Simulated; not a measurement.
Entries from a set of simulations; values are calculated unless marked as measured. Some values are withheld and marked by numbers in brackets.

```
Collinear magnetic orders of CsNiI3
1.0
     7.94690    0.00000    0.00000
    -3.97345    6.88222    0.00000
     0.00000    0.00000    6.65750
Cs Ni I
2 2 6
Direct
  0.33333 0.66667 0.75000
  0.66667 0.33333 0.25000
  0.00000 0.00000 0.00000
  0.00000 0.00000 0.50000
  0.15948 0.31895 0.25000
  0.84052 0.15948 0.75000
  0.68105 0.84052 0.25000
  0.84052 0.68105 0.75000
  0.15948 0.84052 0.25000
  0.31895 0.15948 0.75000
# method: PBEsol with U = 6 eV on Ni d; plane-wave spin-polarised DFT, collinear, default PAW files, self-consistent single point (and 2 further levels or steps)
# program: unnamed code
# settings of one run: cutoff 420 eV, 4×4×4 k-mesh, Fermi-Dirac occupations, smearing width 0.05 eV, start orbitals atoms, PAW set soft 2
# cost: 4 runs, 3.5 min in all on 8 threads of Arm Neoverse V2, shared host (the runs of this entry)
# notes: In doubt: warnings of the run leave room for a lower electronic state (in some of the runs), so energies may not be the lowest and differences between runs may mislead. Functional: PBEsol with U = 6 eV on Ni d. The cell is a database entry; whether it is the phase that this substance takes at low temperature was not checked, so the results belong to this structure alone
# lowest state found: antiferromagnetic (initial antiferro +−)
# largest site moment in that state: [1]
# net moment a cell in that state: 0 μB
# next state: ferromagnetic, 11.5 meV a magnetic atom higher
```

Fill in the bracketed values.

[1] largest site moment in that state (CsNiI3): 1.48 μB. Of the runs that finished, the antiferromagnetic state from the start «antiferro +−» lies lowest, with moments up to 1.48 μB, 12 meV a magnetic atom below the next, a ferromagnetic state.

[Logs and program files are shortened in this print: banners, set-up blocks, solver, clock and traceback lines can be left out without a mark of their own.]

[Logs are printed without paths, hosts, clocks, repeated set-up lines and the standing remarks that a program may print on its own settings, such as how far it seeks lower states.]

[Hosts, paths, dates, database ids (printed as entryN), source tags and the programs' standing remarks are cut or masked in the printed files.]

[Where a cell is said to come from a database of computed structures, the database is the Materials Project.]
